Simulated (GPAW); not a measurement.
## ZnSe (Stilleite): changed settings of a GW run in GPAW

Aim: change inputs of a GW run on ZnSe (Stilleite) and see what moves.

Calculated with GPAW 26.7.0; LDA and many-body steps on it, plane waves.

**1. The starting structure**

It takes space group F-43m (No. 216, cubic). The conventional cell has a = 5.668 Å, b = 5.668 Å, c = 5.668 Å, α = 90.00°, β = 90.00°, γ = 90.00°. Nearest to Zn lie 4 Se at 2.45 Å. Nearest to Se lie 4 Zn at 2.45 Å. Farther neighbours and most contacts between anions are not listed.

Structure file:

```
Zn Se
1.0
     0.00000    2.83380    2.83380
     2.83380    0.00000    2.83380
     2.83380    2.83380    0.00000
Zn Se
1 1
Direct
  0.00000 0.00000 0.00000
  0.25000 0.25000 0.25000
```

The cell and positions come from the Crystallography Open Database and are kept as given unless a step says otherwise.

**2. Base**

This step: GPAW 26.7.0; G0W0 on LDA, plane waves, PAW.

Now the one-shot GW correction: screening in the RPA, then the self-energy of the levels asked for.

Contents of run.py:

```python
import json
import numpy as np
from gpaw.mpi import world
from gpaw.response.g0w0 import G0W0

gw = G0W0('full.gpw',
    filename='gw',
    kpts=[0],
    bands=(7, 11),
    ecut=125,
    nbands=144,
    integrate_gamma='WS',
    mpa={'npoles': 4, 'wrange': [0, 40], 'varpi': 20.0, 'eta0': 0.01, 'eta_rest': 1.0, 'alpha': 1})
gw.calculate()
res = {mode: {k: v for k, v in r.items() if k != 'sigma_eskwn'}
       for mode, r in gw.all_results.items()}

if world.rank == 0:
    with open('result.json', 'w') as f:
        json.dump(res, f, default=lambda x: x.tolist())
```

Launch:

```
> mpirun -n 4 gpaw python run.py
```

Numbers of over 12 decimals in the logs are rounded to 6 here.

Output:

```text
Using integrator: PointIntegrator
FrequencyGridDescriptor(from 0.000+0.010j to 40.000+20.000j eV, 8 points)
Nonperiodic BCs:  [False False False]
Using integrator: PointIntegrator
FrequencyGridDescriptor(from 0.000+0.010j to 40.000+20.000j eV, 8 points)
Nonperiodic BCs:  [False False False]
  ___  _ _ _
 |   || | | |
 | | || | | |
 |__ ||_____|
 |___|

BZ k-points: Symmetries present (total): 24

  [... matrices ...]
64 k-points: 4 x 4 x 4 Monkhorst-Pack grid + [1/8,1/8,1/8]
8 k-points in the irreducible part of the Brillouin zone
       k-points in crystal coordinates                weights
   0:     0.00000000    0.00000000    0.00000000          1/64
   1:     0.25000000    0.25000000    0.00000000          6/64
   2:     0.25000000    0.25000000    0.25000000          8/64
   3:     0.50000000    0.25000000   -0.25000000          6/64
   4:     0.50000000    0.25000000    0.25000000         12/64
   5:     0.50000000    0.50000000    0.00000000          3/64
   6:     0.50000000    0.50000000    0.25000000         24/64
   7:     0.50000000    0.50000000    0.50000000          4/64

Distributing spins, k-points and bands (1 x 1 x 4) over 4 processes
Number of blocks: 1

Quasi particle states:
k-points (IBZ indices): [0]
Band range: (7, 11)
  [... matrices ...]
Computational parameters:
Plane wave cut-off: 125 eV
Number of bands: 144
Coulomb cutoff: None
Broadening: 0.1 eV

fxc modes: GW
Kernel: RPA
Using multipole approximation:
  Number of poles: 4
  Energy range: Re(E[-1]) = 1.470 Hartree
  Imaginary range: Im(E[-1]) = 0.735 Hartree
  Imaginary shift: Im(E[1]) = 0.037 Hartree
  Imaginary Origin shift: Im(E[0])= 0.000 Hartree
Summing all q:

Calculating screened Coulomb potential
No Coulomb truncation
FrequencyGridDescriptor(from 0.000+0.010j to 40.000+20.000j eV, 8 points)
Removing empty qpoint cache files...

Calculating chi0 body with:
    Ground state adapter containing:
    Number of spins: 1
    Number of kpoints: 64
    Number of irreducible kpoints: 8
    Number of completely occupied states: 9
    Number of partially occupied states: 9
    Occupied states memory: 1.8984375 M / cpu

    Linear response parametrization:
    q_c: [0.0, 0.0, 0.0]
    Number of frequency points: 8
    Planewave cutoff: 125.0
    Number of bands: 144
    Number of planewaves: 137
    Broadening (eta): 1e-06
    comm.size: 4
    kncomm.size: 4
    blockcomm.size: 1

    Memory estimate of potentially large arrays:
        chi0_wGG: 2.291138 M / cpu
Integrating chi0 body.

Symmetries of q_c:
    Direct symmetries (Uq -> q): 24
    Indirect symmetries (TUq -> q): 24
In total 48 allowed symmetries.

  [... matrices ...]
8 groups of equivalent kpoints. 87.5% reduction.

Integral kind: response function
Integrating chi0 head and wings.

Symmetries of q_c:
    Direct symmetries (Uq -> q): 24
    Indirect symmetries (TUq -> q): 24
In total 48 allowed symmetries.

  [... matrices ...]
8 groups of equivalent kpoints. 87.5% reduction.

Integral kind: response function wings

Calculating chi0 body with:
    Ground state adapter containing:
    Number of spins: 1
    Number of kpoints: 64
    Number of irreducible kpoints: 8
    Number of completely occupied states: 9
    Number of partially occupied states: 9
    Occupied states memory: 1.8984375 M / cpu

    Linear response parametrization:
[... the further q-points ...]

Results:
f:      Occupation numbers
eps:     KS-eigenvalues [eV]
vxc:     KS vxc [eV]
exx:     Exact exchange [eV]
sigma:   Self-energies [eV]
dsigma:  Self-energy derivatives
Z:       Renormalization factors
qp:      QP-energies [eV]

k-point 0 (0): (0.000, 0.000, 0.000)                GW
band       f     eps     vxc     exx   sigma  dsigma       Z      qp
                                                                   GW
   7   1.000   3.551 -19.194 -21.900   2.147  -0.312   0.762   3.124
   8   1.000   3.551 -19.194 -21.900   2.147  -0.312   0.762   3.124
   9   0.000   4.595 -14.402  -9.759  -3.601  -0.266   0.790   5.418
  10   0.000   9.268 -12.094  -6.993  -4.378  -0.287   0.777   9.830
```

Wall time 43 s (4 MPI ranks of Arm Neoverse V1, shared host); peak memory 1.3 GiB; 2.9 min of CPU time.

This step gave:

```
G0W0 gap on the points computed              : 2.294 eV
least direct G0W0 gap on the computed points : 2.294 eV
Z at the valence top                         : 0.7624
Z at the conduction bottom                   : 0.7897
starting gap on the mesh                     : 1.045 eV
k of the valence top                         : 0, 0, 0
k of the conduction bottom                   : 0, 0, 0
```

The gap on the mesh goes from 1.04 eV to 2.29 eV, a correction of +1.25 eV.

**3. Number of poles**

Edit run.py of step 2 so:

```diff
@@ -12,3 +12,3 @@
     integrate_gamma='WS',
-    mpa={'npoles': 4, 'wrange': [0, 40], 'varpi': 20.0, 'eta0': 0.01, 'eta_rest': 1.0, 'alpha': 1})
+    mpa={'npoles': 6, 'wrange': [0, 30], 'varpi': 20.0, 'eta0': 0.01, 'eta_rest': 1.0, 'alpha': 1})
 gw.calculate()
```

Launch:

```
> mpirun -n 4 gpaw python run.py
```

Output:

```text
Using integrator: PointIntegrator
FrequencyGridDescriptor(from 0.000+0.010j to 30.000+20.000j eV, 12 points)
Nonperiodic BCs:  [False False False]
Using integrator: PointIntegrator
FrequencyGridDescriptor(from 0.000+0.010j to 30.000+20.000j eV, 12 points)
Nonperiodic BCs:  [False False False]
  ___  _ _ _
 |   || | | |
 | | || | | |
 |__ ||_____|
 |___|

BZ k-points: Symmetries present (total): 24

  [... matrices ...]
64 k-points: 4 x 4 x 4 Monkhorst-Pack grid + [1/8,1/8,1/8]
8 k-points in the irreducible part of the Brillouin zone
       k-points in crystal coordinates                weights
   0:     0.00000000    0.00000000    0.00000000          1/64
   1:     0.25000000    0.25000000    0.00000000          6/64
   2:     0.25000000    0.25000000    0.25000000          8/64
[...]
6:     0.50000000    0.50000000    0.25000000         24/64
   7:     0.50000000    0.50000000    0.50000000          4/64

Distributing spins, k-points and bands (1 x 1 x 4) over 4 processes
Number of blocks: 1

Quasi particle states:
k-points (IBZ indices): [0]
Band range: (7, 11)
  [... matrices ...]
Computational parameters:
Plane wave cut-off: 125 eV
Number of bands: 144
Coulomb cutoff: None
Broadening: 0.1 eV

fxc modes: GW
Kernel: RPA
Using multipole approximation:
  Number of poles: 6
  Energy range: Re(E[-1]) = 1.102 Hartree
  Imaginary range: Im(E[-1]) = 0.735 Hartree
  Imaginary shift: Im(E[1]) = 0.037 Hartree
  Imaginary Origin shift: Im(E[0])= 0.000 Hartree
Summing all q:

Calculating screened Coulomb potential
No Coulomb truncation
FrequencyGridDescriptor(from 0.000+0.010j to 30.000+20.000j eV, 12 points)
Removing empty qpoint cache files...

Calculating chi0 body with:
    Ground state adapter containing:
    Number of spins: 1
    Number of kpoints: 64
    Number of irreducible kpoints: 8
    Number of completely occupied states: 9
    Number of partially occupied states: 9
    Occupied states memory: 1.8984375 M / cpu

    Linear response parametrization:
    q_c: [0.0, 0.0, 0.0]
    Number of frequency points: 12
    Planewave cutoff: 125.0
    Number of bands: 144
    Number of planewaves: 137
    Broadening (eta): 1e-06
    comm.size: 4
    kncomm.size: 4
    blockcomm.size: 1

    Memory estimate of potentially large arrays:
        chi0_wGG: 3.436707 M / cpu
Integrating chi0 body.

Symmetries of q_c:
    Direct symmetries (Uq -> q): 24
    Indirect symmetries (TUq -> q): 24
In total 48 allowed symmetries.

  [... matrices ...]
8 groups of equivalent kpoints. 87.5% reduction.

Integral kind: response function
Integrating chi0 head and wings.

Symmetries of q_c:
    Direct symmetries (Uq -> q): 24
    Indirect symmetries (TUq -> q): 24
In total 48 allowed symmetries.

  [... matrices ...]
8 groups of equivalent kpoints. 87.5% reduction.

Integral kind: response function wings

Calculating chi0 body with:
    Ground state adapter containing:
    Number of spins: 1
    Number of kpoints: 64
    Number of irreducible kpoints: 8
    Number of completely occupied states: 9
    Number of partially occupied states: 9
    Occupied states memory: 1.8984375 M / cpu

    Linear response parametrization:
[... the further q-points ...]

Results:
f:      Occupation numbers
eps:     KS-eigenvalues [eV]
vxc:     KS vxc [eV]
exx:     Exact exchange [eV]
sigma:   Self-energies [eV]
dsigma:  Self-energy derivatives
Z:       Renormalization factors
qp:      QP-energies [eV]

k-point 0 (0): (0.000, 0.000, 0.000)                GW
band       f     eps     vxc     exx   sigma  dsigma       Z      qp
                                                                   GW
   7   1.000   3.551 -19.194 -21.900   2.124  -0.317   0.759   3.109
   8   1.000   3.551 -19.194 -21.900   2.124  -0.317   0.759   3.109
   9   0.000   4.595 -14.402  -9.759  -3.564  -0.272   0.786   5.444
  10   0.000   9.268 -12.094  -6.993  -4.334  -0.305   0.766   9.856
```

Elapsed: 53 s, on 4 MPI ranks; peak memory 1.3 GiB.

This step gave:

| Quantity | Value |
| --- | --- |
| G0W0 gap on the points computed | 2.335 eV |
| least direct G0W0 gap on the computed points | 2.335 eV |
| Z at the valence top | 0.7594 |
| Z at the conduction bottom | 0.7862 |
| starting gap on the mesh | 1.045 eV |
| k of the valence top | 0, 0, 0 |
| k of the conduction bottom | 0, 0, 0 |

Against G0W0 in GPAW (4×4×4 mesh, 144 bands, screening to 125 eV, multipole), the gap moves by +0.041 eV.

**4. The runs together**

Times are wall times on 4 MPI ranks of Arm Neoverse V1, shared host, good to a factor of about two.

| run | mesh | bands | screening cutoff (eV) | DFT gap (eV) | gap on the mesh (eV) | direct (eV) | time |
| --- | --- | --- | --- | --- | --- | --- | --- |
| base | 4×4×4 | 144 | 125 | 1.045 | 2.294 | 2.294 | 43 s |
| number of poles | 4×4×4 | 144 | 125 | 1.045 | 2.335 | 2.335 | 53 s |

**5. Outcome**

- base: 2.294 eV
- number of poles: 2.335 eV
- known limits: not at the basis limit; no spin-orbit coupling; coarse k mesh

Number of poles: +0.041 eV against base. Bands and cutoff are finite, so the gap is not at the basis limit. The miss can reach some tenths of an eV and take either sign; the mesh is an error of its own. These stock PAW sets were not made for GW; the filled d or f shell of Se lies in the frozen core, which bears on start and correction. In the G0W0 runs levels were corrected at 1 k point alone, so a gap called «on the mesh» is the least over those, and an edge elsewhere would be missed. The 4×4×4 mesh is coarse for this cell, which bears on the long-range parts of exchange and screening. The many-body steps are scalar-relativistic: spin-orbit coupling is not in them.

[Paths, hosts, dates, memory and timing lines, banners, echoed tables and standing remarks are left out of the program output.]

[Logs are printed without paths, hosts, clocks, repeated set-up lines and the standing remarks that a program may print on its own settings, such as how far it seeks lower states.]

[Runs of the session that timed out or met a known fault of the program may be left out.]

[Hosts, paths, dates, database ids (printed as entryN), source tags and the programs' standing remarks are cut or masked in the printed files.]
